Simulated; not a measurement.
# The hydrogen interstitial H_i (bond centre, by Br) in KBr (Fm-3m) at charge 0, part 2 of 3

How does the lattice of KBr (Fm-3m) respond to H_i (bond centre, by Br) at charge 0, and which states lie at the filling edge? The model is a cell of 54 host atoms with 1 H put in.

Plane-wave PAW DFT, PBEsol; relaxation and single points of a defect supercell.

So far: The structure; Relaxation, PBEsol.

## 3. Single point

Level of this step: plane-wave PAW DFT, PBEsol; single point of a neutral defect supercell on the structure relaxed with PBEsol; PAW set soft_1.

Defect states can disperse in a cell of this size, so the energy is taken again at a 2×2×2 shifted mesh, on the relaxed structure. This run also reports how far each state near the gap is spread, and the spin density at the nuclei.

The sampling is now a 2×2×2 shifted mesh.

File q0_M1.point/input.yaml:

```yaml
crystal:
  checkpoint: "../q0_M1.relax.run"
  host: checkpoint
basis:
  ecutwfc: 420
  xc_grid: 2
hamiltonian:
  xc: pbesol
  pseudopotentials: { kind: paw, paw: { folder: soft_1 }, xc_functional: pbe }
kpoints:
  mp_grid: { grid: [2, 2, 2], shift: [0.5, 0.5, 0.5] }
magnetization:
  spin_polarized: true
  initial_magnetization: 1
  spin_locking: { lock_magnetization: hard }
scf:
  occupations: { method: fermi_dirac, width: 0.01 }
  max_iter: 100
output:
  forces: true
  eigenvalues: true
  charged_corrections:
    epsilon: 2.62
    static_epsilon: 5.31
    defect_position: [0.419058, 0.580942, 0.580942]
  eigenstates: { localisation: true }
  populations: true
  efg: {}
  band_densities: [{ bands: [v1, v1] }, { bands: [c1, c1] }]
  write_density: true
  write_potential: true
  volumetric_format: npy
checkpoint:
  read: "../q0_M1.relax.run"
  write: "../q0_M1.point.run"
  compress: false
  write_wavefunctions: false
  write_every: 100000
```

The run is started by

```console
> dft run input.yaml --threads 8 --pin off --max-ram 15073MiB --backend cpu --events-out ev --progress --plain --runs-dir out
```

Numbers of over 12 decimals in the logs are rounded to 6 here.

Log:

```text
[...]
crystal.checkpoint: the structure is that of <dir>, a `relax` run, at its step 19: its result, under pbesol at a charge of 0 e; 55 atoms read, 0 with a starting moment; crystal.structure_sha256 for this input is
[...]
Crystal: 55 atoms, lattice volume = 1896.768 Å³
Basis set: ecut = 420 eV, 37117 PW (Γ), exchange–correlation on 192×192×192 points (8 copies of the dense FFT grid, shifted against one another)
Bands: 272, of which v1, the nominal top of the filled ones, is band 217 counted from 1 (216 counted from 0)
Symmetry: 1 space group operations
[...]
k-points: 4 of 8 (time reversal used)
[...]
Stability of the state it starts from, as read at its close in the collinear treatment: not read negative (Ritz values of 1 − χ₀K, real part plus size of imaginary part, from 0.88 to 1.2, by its mixing steps under no symmetry); [...]
Starting moments: Σ|m| = 1 μB on 55 of 55 sites; this step starts from the density that it was given
[...]
iter 1 solved again at ethr=6.16e-8 eV; its pass at ethr=3.10e-3 eV (dr2=2.67e-4 eV) is discarded
[...]
SCF iter   5: F=-114925.371432 eV  HF=-114925.371432 eV  |F-HF|=1.01e-8  |Δ(HF+E_count)|=   2.70e-7  Δρ=2.43e-7 (↑2.37e-7 ↓2.43e-7)  dr2=5.59e-9  dr2_m=1.24e-10  M=1.000 μB ∫|m|=1.054 μB  ethr=2.31e-11  ⟨swp⟩=25.4  Hψ=17792  notcnv=0
SCF 1 converged in 5 iterations: F = -114925.371432 eV  dr2 = 5.59e-9
[...]
SCF converged after 5 iterations
Magnetization: 1.0000 μB (217.0000 up, 216.0000 down)
Absolute magnetization: 1.0507 μB (∫|ρ↑−ρ↓|, with the PAW one-centre terms)
[...]
Per-site moments (μB) at R_I (Å): [(-6.29239650460313e-8, 1.350484), (9.563058800770645e-5, 1.348807), (1.253075354839648e-7, 1.350269), [... 52 left out ...]
Free energy (F): -114925.371432 eV
[...]
Internal energy: -114925.371432 eV  (E = F + TS)
E sigma→0 (E₀):  -114925.371432 eV
Fermi energy:    3.071597 (↑ 3.921285, ↓ 2.580518) eV
[...]
--- Forces (eV/Å), atoms counted from 1 ---
  atom   1  K      0.00010920     0.00015615     0.00002480
  atom   2  Br     0.00031723     0.00031993     0.00031782
  [... 9 atoms left out ...]
  atom  12  Br    -0.00014831     0.00022830     0.00022290
  [... 15 atoms left out ...]
  atom  28  Br     0.00110811     0.00013784     0.00030303
  atom  29  K     -0.00018697    -0.00017382    -0.00127367
  atom  30  Br     0.00203330     0.00189515    -0.00140797
  [... 2 atoms left out ...]
  atom  33  K     -0.00007024    -0.00117043    -0.00014817
  atom  34  Br     0.00183352    -0.00134636     0.00191120
  atom  35  K     -0.00080404    -0.00019033     0.00014545
  [... 11 atoms left out ...]
  atom  47  K     -0.00022272    -0.00015336     0.00004282
  [... 3 atoms left out ...]
  atom  51  K      0.00033901     0.00012297    -0.00035965
  [... 3 atoms left out ...]
  atom  55  H     -0.00133145    -0.00143517    -0.00164827
  max |Σ_I F_I| component: 3.88e-6 eV/Å
--- PAW observables at the nuclei: V_zz in 10²¹ V/m², potentials from the cell's mean, atoms counted from 1 ---
  [... 22 lines on atoms farther from the defect left out ...]
  atom  12  Br V_zz =    -0.017163   η = 0.4353   by run symmetry: allowed
            electrostatic potential = -4904.839146 V   contact ρ = 300925.261837 e/Å³   contact ρ_s (e/Å³): all electrons -0.000683, valence -0.000682
  [... 30 lines on atoms farther from the defect left out ...]
  atom  28  Br V_zz =    +2.665867   η = 0.0010   by run symmetry: allowed
[...]
atom  29  K  V_zz =    -0.021388   η = 0.4705   by run symmetry: allowed
[...]
atom  30  Br V_zz =    +2.851250   η = 0.0065   by run symmetry: allowed
[...]
atom  33  K  V_zz =    -0.021078   η = 0.4902   by run symmetry: allowed
[...]
atom  34  Br V_zz =    +2.871487   η = 0.0061   by run symmetry: allowed
[...]
atom  35  K  V_zz =    -0.250826   η = 0.0047   by run symmetry: allowed
[...]
atom  47  K  V_zz =    -0.250797   η = 0.0035   by run symmetry: allowed
[...]
atom  51  K  V_zz =    -0.251265   η = 0.0056   by run symmetry: allowed
[...]
atom  55  H  V_zz =    +0.003876   η = 0.1664   by run symmetry: allowed
[...]
--- Band table (eV; the first three rows and the last of 8) ---
[...]
[... further k-points left out ...]
--- Löwdin populations: 55 sites ---
  site symbol       q [e]    m [muB]
     0      K      8.2819     0.0000
     1     Br      7.6622     0.0001
  [... 9 atoms left out ...]
    11     Br      7.6618     0.0000
  [... 15 atoms left out ...]
    27     Br      7.6341     0.0486
    28      K      8.2818     0.0005
    29     Br      7.6325     0.0510
  [... 2 atoms left out ...]
    32      K      8.2818     0.0005
    33     Br      7.6324     0.0513
    34      K      8.2838     0.0010
  [... 11 atoms left out ...]
    46      K      8.2838     0.0010
  [... 3 atoms left out ...]
    50      K      8.2838     0.0010
  [... 3 atoms left out ...]
    54      H      1.1111     0.7699
  spilling = 0.003497 (of n_electrons = 433.000000)
--- Band densities, each state counted as filled ---
  window                                       electrons  max residual (eV)  cut levels
  bands: [v1, v1]                    1.000000 + 1.000000             2.7e-4           0
  bands: [c1, c1]                    1.000000 + 1.000000             3.3e-4           0
```

The job ended after 2.3 min (8 threads of Arm Neoverse V2, shared host; peak memory 11 GiB).

The column dr2 measures how far the density is from self-consistency, as an energy; F and HF (Harris–Foulkes) agree once it is small.

Under PBEsol at a 2×2×2 shifted mesh the largest force component on this structure is 0.00 eV/Å.

From eigenstates.tsv, first k-point; energies on the run's zero. The participation number counts the atoms that a state is spread over, of 55; bands count from 0.

| spin | band | energy (eV) | occupation | participation | largest share on | share |
| --- | --- | --- | --- | --- | --- | --- |
| down | 210 | 0.932 | 1.00 | 25.5 | Br12 | 0.05 |
| down | 211 | 0.962 | 1.00 | 30.1 | Br20 | 0.04 |
| down | 212 | 0.962 | 1.00 | 30.1 | Br4 | 0.04 |
| down | 213 | 1.034 | 1.00 | 30.3 | Br54 | 0.04 |
| down | 214 | 1.123 | 1.00 | 29.7 | Br54 | 0.04 |
| down | 215 | 1.123 | 1.00 | 29.7 | Br54 | 0.04 |
| down | 216 | 4.033 | 0.00 | 2.4 | H55 | 0.63 |
| down | 217 | 5.759 | 0.00 | 54.2 | K17 | 0.02 |
| down | 218 | 6.796 | 0.00 | 53.8 | Br18 | 0.02 |
| down | 219 | 7.144 | 0.00 | 53.5 | K3 | 0.02 |
| down | 220 | 7.144 | 0.00 | 53.5 | K7 | 0.02 |
| up | 211 | 0.959 | 1.00 | 28.4 | Br50 | 0.05 |
| up | 212 | 0.959 | 1.00 | 28.4 | Br4 | 0.06 |
| up | 213 | 1.028 | 1.00 | 29.7 | Br54 | 0.04 |
| up | 214 | 1.119 | 1.00 | 29.3 | Br54 | 0.04 |
| up | 215 | 1.119 | 1.00 | 29.3 | Br54 | 0.04 |
| up | 216 | 2.078 | 1.00 | 4.3 | H55 | 0.41 |
| up | 217 | 5.730 | 0.00 | 53.8 | K17 | 0.02 |
| up | 218 | 6.789 | 0.00 | 53.9 | K5 | 0.02 |
| up | 219 | 7.141 | 0.00 | 53.6 | K25 | 0.02 |
| up | 220 | 7.141 | 0.00 | 53.6 | K21 | 0.02 |
| up | 221 | 7.167 | 0.00 | 52.1 | Br54 | 0.02 |

Under PBEsol at the first k-point of a 2×2×2 shifted mesh, the highest filled state is spin up, spread over 4 of 55 atoms, and the lowest empty one, 1.95 eV above it, is spin down, spread over 2 of 55 atoms.

Valence electrons by atom (Löwdin), nearest atoms first, with the excess over far atoms of the same element, which can also hold differences between inequivalent host sites (the log counts sites from 0):

```csv
atom,distance from the centre (Å),electrons,excess
Br28,1.61,7.634,-0.028
K35,1.67,8.284,0.002
H55,2.28,1.111,-
K47,3.60,8.284,0.002
K51,3.61,8.284,0.002
Br30,3.67,7.633,-0.029
K29,3.68,8.282,0.000
Br34,3.68,7.632,-0.030
```

The largest moments in the atoms' spheres: H55 0.69, Br46 0.05, Br34 0.05, Br30 0.05, Br28 0.05, K53 0.00 μB.

Isotropic hyperfine couplings from the contact spin densities (Fermi contact term with core polarisation, no dipolar part), the largest:

```
atom  isotope  distance from the centre (Å)  contact spin density (e/Å³)  A (MHz)
 H55       1H                          2.28                         1.77   1174.8
Br46     79Br                          4.88                        0.618    102.8
Br34     79Br                          3.68                        0.616    102.5
Br30     79Br                          3.67                        0.612    102.0
Br28     79Br                          1.61                        0.580     96.6
 Br4     79Br                          6.79                      0.00817      1.4
 Br8     79Br                          6.78                      0.00814      1.4
Br20     79Br                          7.50                      0.00813      1.4
Br22     79Br                          5.88                      0.00789      1.3
Br10     79Br                          4.94                      0.00789      1.3
```

Spin density in the ac plane at fractional y = 0.581, through the centre, with atoms of H within 0.45 Å of it.

Values in units of 1e-1 e/Å³, 13 rows by 16 columns, each cell a mean:
```
0.0 0.0 0.0 0.0 0.0 0.0 0.0 0.0 0.0 0.0 0.0 0.0 0.0 0.0 0.0 0.0
0.0 0.0 0.0 0.0 0.0 0.0 0.0 0.0 0.0 0.0 0.0 0.0 0.0 0.0 0.0 0.0
0.0 0.0 0.0 0.0 0.0 0.0 0.0 0.0 0.0 0.0 0.0 0.0 0.0 0.0 0.0 0.0
0.0 0.0 0.0 0.0 0.0 0.0 0.0 0.0 0.0 0.0 0.0 0.0 0.0 0.0 0.0 0.0
0.0 0.0 0.0 0.0 0.0 0.0 0.0 0.1 0.8 1.0 0.1 0.0 0.0 0.0 0.0 0.0
0.0 0.0 0.0 0.0 0.0 0.0 0.0 0.0 0.9 4.6 0.8 0.0 0.0 0.0 0.0 0.0
0.0 0.0 0.0 0.0 0.0 0.0 0.0 0.0 0.0 0.3 0.3 0.0 0.0 0.0 0.0 0.0
0.0 0.0 0.0 0.0 0.0 0.0 0.0 0.0 0.0 0.0 0.0 0.0 0.0 0.0 0.0 0.0
0.0 0.0 0.0 0.0 0.0 0.0 0.0 0.0 0.0 0.0 0.0 0.0 0.0 0.0 0.0 0.0
0.0 0.0 0.0 0.0 0.0 0.0 0.0 0.0 0.0 0.0 0.0 0.0 0.0 0.0 0.0 0.0
0.0 0.0 0.0 0.0 0.0 0.0 0.0 0.0 0.0 0.0 0.0 0.0 0.0 0.0 0.0 0.0
0.0 0.0 0.0 0.0 0.0 0.0 0.0 0.0 0.0 0.0 0.0 0.0 0.0 0.0 0.0 0.0
0.0 0.0 0.0 0.0 0.0 0.0 0.0 0.0 0.0 0.0 0.0 0.0 0.0 0.0 0.0 0.0
```
Columns run along a (13.9 Å), rows up along c (13.9 Å). Atoms in or near the plane, at fractional coordinates: H at (0.58, 0.58).

Electrostatic potential energy in the ac plane at fractional y = 0.581, through the centre, with atoms of H within 0.45 Å of it. With pseudopotentials it is smooth inside the atoms' cores, unlike the true potential.

Ten even steps from '0' (-4.4 eV) to '9' (7.2 eV), each cell a mean:
```
655678999999865567899999986556789999998
988889999999998888899999999888889999999
998888999999999887899999999988889999999
998633689999999853368999999985336899999
898620058998889862005899888986200589988
678874357887667887535788766788743578876
125788888986412578988998642257888888864
202578999987520257899999752025789999875
655678999999865467898768886556789999998
988889999999998888998201699888889999999
998888999999999888899731389998889999999
998533689999999853369998899986336899999
898620058998889862015899888996200489988
678874357887667887435788766788743478876
225788888986422578888888631257888888864
202578999987520257899999752025789999975
655678999999865567899999986556789999998
988888999999998888899999999888899999999
998878999999999888899999999988889999999
998633689999999853368999999985336899999
898620058998889862005899888986200589988
678874357887667887435788766788743578876
125788888986422578888888631257888888864
202578999987520257899999752025789999875
```
Columns run along a (13.9 Å; values clipped at the 3rd and 97th percentile), rows up along c (13.9 Å). Atoms in or near the plane, at fractional coordinates: H at (0.58, 0.58).

Valence density in the ac plane at fractional y = 0.581, through the centre, with atoms of H within 0.45 Å of it. It is the smooth field of the valence electrons, not physical close to the nuclei.

Values in units of 1e-1 e/Å³, 13 rows by 16 columns, each cell a mean:
```
1.0 1.0 0.2 0.1 0.1 0.6 1.2 0.4 0.1 0.1 0.3 1.2 0.7 0.2 0.1 0.2
0.7 2.5 1.9 0.4 0.1 0.4 1.9 2.6 0.7 0.1 0.2 1.3 2.7 1.3 0.2 0.1
0.7 3.4 6.0 2.1 0.4 0.5 2.0 5.8 3.4 0.6 0.4 1.1 4.9 5.0 1.1 0.4
2.9 1.1 1.9 1.5 0.9 2.8 1.6 1.4 1.8 0.8 2.2 2.3 1.2 2.0 1.1 1.3
2.0 1.2 0.3 0.2 0.2 1.4 1.9 0.5 1.3 1.5 1.0 2.2 0.7 0.2 0.2 0.4
0.6 1.5 0.9 0.2 0.1 0.4 1.2 1.2 1.5 5.8 1.3 1.0 1.4 0.6 0.1 0.1
0.7 3.9 5.3 1.4 0.2 0.4 2.5 5.6 2.4 0.8 0.6 1.3 4.9 4.0 0.8 0.2
1.6 1.5 3.5 2.1 0.9 1.7 1.2 3.0 2.9 0.9 1.6 1.4 2.1 3.5 1.4 1.1
3.1 1.4 0.4 0.4 0.4 2.5 2.2 0.5 0.5 0.4 1.5 3.1 0.7 0.4 0.4 0.8
0.6 1.0 0.4 0.1 0.1 0.4 1.0 0.6 0.2 0.1 0.2 0.8 0.8 0.3 0.1 0.1
0.8 3.5 3.6 0.8 0.1 0.4 2.4 4.3 1.5 0.2 0.2 1.5 4.2 2.5 0.4 0.1
0.9 2.4 5.2 2.4 0.7 0.9 1.4 4.7 3.6 0.9 0.8 1.0 3.6 4.7 1.4 0.7
3.6 1.3 0.9 0.9 0.7 3.1 2.1 0.7 1.0 0.6 2.1 3.1 0.8 1.0 0.7 1.2
```
Columns run along a (13.9 Å), rows up along c (13.9 Å). Atoms in or near the plane, at fractional coordinates: H at (0.58, 0.58).

(Part 2 of 3 ends here.)

[Logs are printed without paths, hosts, clocks, repeated set-up lines and the standing remarks that a program may print on its own settings, such as how far it seeks lower states.]

[Hosts, paths, dates, database ids (printed as entryN), source tags and the programs' standing remarks are cut or masked in the printed files.]

[A defect's name tells the site on which it was built; relaxed atoms can leave that site.]

[For some hosts the program warned that the k-mesh of the response run may be too coarse for force constants and the static dielectric constant; such warnings are not shown here.]
